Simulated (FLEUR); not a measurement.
# LiVS2: a list in the functional

Aim: see how far the moments of LiVS2 move with the functional, and what each set costs.

Program: FLEUR MaX-R8.1. Level of theory: several functionals; all-electron FLAPW, Dirac cores, scalar-relativistic bands. Results are calculated unless marked as measured.

This is a report of a sequence of runs, with most program output left out.

## Step 1: The structure

It takes space group P-3m1 (No. 164, trigonal). The conventional cell has a = 3.380 Å, b = 3.380 Å, c = 6.138 Å, α = 90.00°, β = 90.00°, γ = 120.00°. Nearest to Li lie 6 S at 2.54 Å. Nearest to V lie 6 S at 2.43 Å. S has 3 V at 2.43 Å and 3 Li at 2.54 Å nearest. Farther neighbours and most contacts between anions are not listed.

As a file:

```cif
data_structure
_symmetry_space_group_name_H-M 'P 1'
_symmetry_Int_Tables_number 1
_cell_length_a 3.3803
_cell_length_b 3.3803
_cell_length_c 6.1381
_cell_angle_alpha 90.000
_cell_angle_beta 90.000
_cell_angle_gamma 120.000
_cell_volume 60.74
loop_
_atom_site_label
_atom_site_type_symbol
_atom_site_fract_x
_atom_site_fract_y
_atom_site_fract_z
_atom_site_occupancy
Li1 Li 0.00000 0.00000 0.50000 1
V2 V 0.00000 0.00000 0.00000 1
S3 S 0.33333 0.66667 0.23500 1
S4 S 0.66667 0.33333 0.76500 1
```

## Step 2: Set 1 (LDA (VWN)), start ferro +

Each set takes another functional on the same cell and mesh.

inpgen writes inp.xml from crystal.txt; cutoffs, mixing, functional, smearing and local orbitals are then set in the file. The k list default-1 (kpts.xml, not shown) is a Γ-centred 8×8×4 mesh; where the ranks do not divide the number of points, some are split in two of half the weight.

The input, inp.xml:

```
<?xml version="1.0" encoding="UTF-8" standalone="no"?>
<fleurInput fleurInputVersion="0.39">
   <comment>
      LiVS2
   </comment>
   <calculationSetup>
      <cutoffs Kmax="4.24" Gmax="12.7" GmaxXC="12.7" numbands="0"/>
      <scfLoop itmax="90" minDistance="0.00002" maxIterBroyd="15" imix="Anderson" alpha="0.05" precondParam="0.0" spinf="2.0" sdNocoIR="T"/>
      <coreElectrons ctail="T" frcor="F" kcrel="0" coretail_lmax="0"/>
      <xcFunctional name="vwn" relativisticCorrections="F"/>
      <magnetism jspins="2"/>
      <soc l_soc="F" theta="0.0" phi="0.0" spav="F"/>
      <expertModes spex="0" secvar="F"/>
      <geometryOptimization l_f="F" forcealpha="1.0" forcemix="BFGS" epsdisp="0.00001" epsforce="0.00001"/>
      <ldaU l_linMix="F" mixParam="0.05" spinf="1.0"/>
   </calculationSetup>
   <cell>
      <bzIntegration valenceElectrons="26.0" mode="hist" fermiSmearingEnergy="0.00183747">
         <kPointListSelection listName="default-1"/>
         <xi:include xmlns:xi="http://www.w3.org/2001/XInclude" href="kpts.xml"> </xi:include>
      </bzIntegration>
      <xi:include xmlns:xi="http://www.w3.org/2001/XInclude" href="sym.xml"> </xi:include>
      <bulkLattice scale="1.0">
         <bravaisMatrix>
            <row-1>    6.3878412189664822     0.0000000000000000     0.0000000000000000</row-1>
            <row-2>   -3.1939206094926900     5.5320327709778985     0.0000000000000000</row-2>
            <row-3>    0.0000000000000000     0.0000000000000000    11.5993279254072590</row-3>
         </bravaisMatrix>
      </bulkLattice>
   </cell>
   <atomSpecies>
      <species name="Lithium (Li)" element="Li" atomicNumber="3">
         <mtSphere radius="2.8" gridPoints="925" logIncrement="0.011"/>
         <atomicCutoffs lmax="10" lnonsphr="8"/>
         <electronConfig flipSpins="F">
            <coreConfig>(1s1/2)</coreConfig>
            <valenceConfig>(2s1/2)</valenceConfig>
            <stateOccupation state="(2s1/2)" spinUp="0.500000" spinDown="0.500000"/>
         </electronConfig>
         <energyParameters s="2" p="2" d="3" f="4"/>
      </species>
      <species name="Vanadium (2.002" element="V" atomicNumber="23">
         <mtSphere radius="2.71" gridPoints="895" logIncrement="0.014"/>
         <atomicCutoffs lmax="10" lnonsphr="8"/>
         <electronConfig flipSpins="F">
            <coreConfig>(1s1/2) (2s1/2) (2p1/2) (2p3/2)</coreConfig>
            <valenceConfig>(3s1/2) (3p1/2) (3p3/2) (4s1/2) (3d3/2) (3d5/2)</valenceConfig>
            <stateOccupation state="(3d3/2)" spinUp="0.701" spinDown="0.499"/>
            <stateOccupation state="(3d5/2)" spinUp="1.8" spinDown="0.0"/>
         </electronConfig>
         <energyParameters s="4" p="4" d="3" f="4"/>
         <lo type="SCLO" l="0" n="3" eDeriv="0"/>
         <lo type="SCLO" l="1" n="3" eDeriv="0"/>
      </species>
      <species name="Sulfur (S)" element="S" atomicNumber="16">
         <mtSphere radius="1.77" gridPoints="585" logIncrement="0.02"/>
         <atomicCutoffs lmax="6" lnonsphr="4"/>
         <electronConfig flipSpins="F">
            <coreConfig>(1s1/2) (2s1/2) (2p1/2) (2p3/2)</coreConfig>
            <valenceConfig>(3s1/2) (3p1/2) (3p3/2)</valenceConfig>
            <stateOccupation state="(3p1/2)" spinUp="0.666667" spinDown="0.666667"/>
            <stateOccupation state="(3p3/2)" spinUp="1.333333" spinDown="1.333333"/>
         </electronConfig>
         <energyParameters s="3" p="3" d="3" f="4"/>
      </species>
   </atomSpecies>
   <atomGroups>
      <atomGroup species="Lithium (Li)">
         <relPos label="                   1">.0000000000 .0000000000 1.000/2.000</relPos>
         <force calculate="T" relaxXYZ="TTT"/>
      </atomGroup>
      <atomGroup species="Vanadium (2.002">
         <relPos label="                   2">.0000000000 .0000000000 .0000000000</relPos>
         <force calculate="T" relaxXYZ="TTT"/>
      </atomGroup>
      <atomGroup species="Sulfur (S)">
         <relPos label="                   3">1.000/3.000 -1.000/3.000 .2350000000</relPos>
         <relPos label="                   4">-1.000/3.000 1.000/3.000 -.2350000000</relPos>
         <force calculate="T" relaxXYZ="TTT"/>
      </atomGroup>
   </atomGroups>
   <output dos="F" band="F" slice="F">
      <bandDOS minEnergy="-.5*Htr" maxEnergy="0.5*Htr" sigma="0.015" storeEVData="T"/>
      <plotting iplot="0" polar="F">
         <plot TwoD="T" vec1="  1.0  0.0  0.0" vec2="  0.0  1.0  0.0" vec3="  0.0  0.0  1.0" zero="  0.0  0.0  0.0" file="plot"/>
      </plotting>
      <moessbauerParams electricFieldGradient="F" isomerShift="F" coreHyperfine="F" valenceHyperfine="F"/>
   </output>
</fleurInput>
```

The input, crystal.txt:

```
LiVS2
&input film=F cartesian=F /
3.38029999999  0.00000000000  0.00000000000
-1.69015000000  2.92742567241  0.00000000000
0.00000000000  0.00000000000  6.13810000000
1.8897261246
1.0 1.0 1.0

4
3 0.00000000000  0.00000000000  0.50000000000
23 0.00000000000  0.00000000000  0.00000000000 : 2.002
16 0.33333333333  0.66666666667  0.23500000000
16 0.66666666667  0.33333333333  0.76500000000

&kpt div1=8 div2=8 div3=4 gamma=T /
```

The run is started by

```console
> OMP_NUM_THREADS=1 inpgen -f crystal.txt > inpgen.log  # inp.xml is then edited as shown
> OMP_NUM_THREADS=1 mpirun -n 4 fleur_MPI > fleur.log
```

The job ended after 80 s (4 MPI ranks of Intel Xeon 6975P-C (Granite Rapids), shared host; peak memory 0.35 GiB; 5.3 min of CPU time).

The spin moment in the muffin-tin sphere vanishes on all atoms.

Read from the output:

- free energy: -47647.8022 eV
- program's band gap on this mesh (in a metal only a level spacing): 0.008700 eV
- final state: non-magnetic

After 57 cycles the seed has died away: no moment is left.

## Step 3: Set 2 (PBE), start ferro +

Changes to inp.xml since step 2:

```diff
@@ -9,3 +9,3 @@
       <coreElectrons ctail="T" frcor="F" kcrel="0" coretail_lmax="0"/>
-      <xcFunctional name="vwn" relativisticCorrections="F"/>
+      <xcFunctional name="pbe" relativisticCorrections="F"/>
       <magnetism jspins="2"/>
```

crystal.txt is that of step 2.

Run time: 39 s. Hardware: 4 MPI ranks; peak memory 0.35 GiB; 2.6 min of CPU time.

Spin moment in the muffin-tin sphere by atom:

```
atom  spin moment in the muffin-tin sphere (μB)
 Li1                                       0.02
  V2                                       1.69
  S3                                      -0.01
  S4                                      -0.01
```

Read from the output:

* free energy: -47766.8113 eV
* program's band gap on this mesh (in a metal only a level spacing): 0.001879 eV
* magnetization: 1.801 μB
* final state: ferromagnetic

The largest moment moves by +1.69 μB from set 1, at 0.48 times its CPU time.

## Step 4: Set 3 (PBEsol), start ferro +

Changes to inp.xml since step 3:

```diff
@@ -9,3 +9,3 @@
       <coreElectrons ctail="T" frcor="F" kcrel="0" coretail_lmax="0"/>
-      <xcFunctional name="pbe" relativisticCorrections="F"/>
+      <xcFunctional name="PBEs" relativisticCorrections="F"/>
       <magnetism jspins="2"/>
```

crystal.txt is that of step 3.

Elapsed: 44 s, on 4 MPI ranks; peak memory 0.36 GiB.

Read from the output:

```yaml
free_energy: -47703.8473 eV
program_s_band_gap_on_this_mesh_in_a_metal_only_a_level_spacing: 1.07e-4 eV
magnetization: 1.569 μB
final_state: ferromagnetic
largest_moment: 1.474 μB
```

The largest moment moves by -0.22 μB from set 2, at 1.1 times its CPU time.

## Step 5: Set 4 (revPBE), start ferro +

Changes to inp.xml since step 4:

```diff
@@ -9,3 +9,3 @@
       <coreElectrons ctail="T" frcor="F" kcrel="0" coretail_lmax="0"/>
-      <xcFunctional name="PBEs" relativisticCorrections="F"/>
+      <xcFunctional name="rpbe" relativisticCorrections="F"/>
       <magnetism jspins="2"/>
```

crystal.txt is that of step 4.

It took 41 s on 4 MPI ranks; peak memory 0.36 GiB; 2.7 min of CPU time.

Read from the output:

```
free energy                                                       : -47775.4230 eV
program's band gap on this mesh (in a metal only a level spacing) : 0.001466 eV
magnetization                                                     : 1.871 μB
final state                                                       : ferromagnetic
largest moment                                                    : 1.769 μB
```

The largest moment moves by +0.30 μB from set 3, at 0.93 times its CPU time.

## Step 6: Set 5 (Wu-Cohen GGA), start ferro +

Changes to inp.xml since step 5:

```diff
@@ -9,3 +9,3 @@
       <coreElectrons ctail="T" frcor="F" kcrel="0" coretail_lmax="0"/>
-      <xcFunctional name="rpbe" relativisticCorrections="F"/>
+      <xcFunctional name="wc" relativisticCorrections="F"/>
       <magnetism jspins="2"/>
```

crystal.txt is that of step 5.

It took 42 s on 4 MPI ranks; peak memory 0.35 GiB.

Numbers from this step:

```yaml
free_energy: -47742.5823 eV
program_s_band_gap_on_this_mesh_in_a_metal_only_a_level_spacing: 0.009500 eV
magnetization: 1.688 μB
final_state: ferromagnetic
largest_moment: 1.580 μB
```

The largest moment moves by -0.19 μB from set 4, at 1.0 times its CPU time.

## Step 7: Set 6 (PW91), start ferro +

Changes to inp.xml since step 6:

```diff
@@ -9,3 +9,3 @@
       <coreElectrons ctail="T" frcor="F" kcrel="0" coretail_lmax="0"/>
-      <xcFunctional name="wc" relativisticCorrections="F"/>
+      <xcFunctional name="pw91" relativisticCorrections="F"/>
       <magnetism jspins="2"/>
```

crystal.txt is that of step 6.

The job ended after 38 s (4 MPI ranks; peak memory 0.36 GiB; 2.5 min of CPU time).

Read from the output:

- free energy: -47783.6674 eV
- program's band gap on this mesh (in a metal only a level spacing): 0.002082 eV
- magnetization: 1.814 μB
- final state: ferromagnetic
- largest moment: 1.706 μB

The largest moment moves by +0.13 μB from set 5, at 0.90 times its CPU time.

## Step 8: Side by side

List, by row:

```csv
set,functional,state from the first start,"moment, first (μB)","CPU time (s), all starts"
1,LDA (VWN),non-magnetic,0,320.7
2,PBE,ferromagnetic,1.692,155.4
3,PBEsol,ferromagnetic,1.474,176.6
4,revPBE,ferromagnetic,1.769,164.3
5,Wu-Cohen GGA,ferromagnetic,1.58,166.8
6,PW91,ferromagnetic,1.706,150.2
```

## Step 9: Results

```json
{
 "range of the moment in the table, first start": "0 to 1.77 μB",
 "range of CPU time": "2.5 min to 5.3 min"
}
```

**Reading.** For the first start the functionals give moments from 0 to 1.77 μB, so the choice is one of physics, not of convergence; all use the same cell, so differences in their own lattice constants don't enter. Only the parallel order fits this cell, so the list says nothing of other orders. The end states change along the list, as the table shows.

[Logs and program files are shortened in this print: banners, set-up blocks, solver, clock and traceback lines can be left out without a mark of their own.]

[Logs are printed without paths, hosts, clocks, repeated set-up lines and the standing remarks that a program may print on its own settings, such as how far it seeks lower states.]

[Hosts, paths, dates, database ids (printed as entryN), source tags and the programs' standing remarks are cut or masked in the printed files.]

[Where a cell is said to come from a database of computed structures, the database is the Materials Project.]
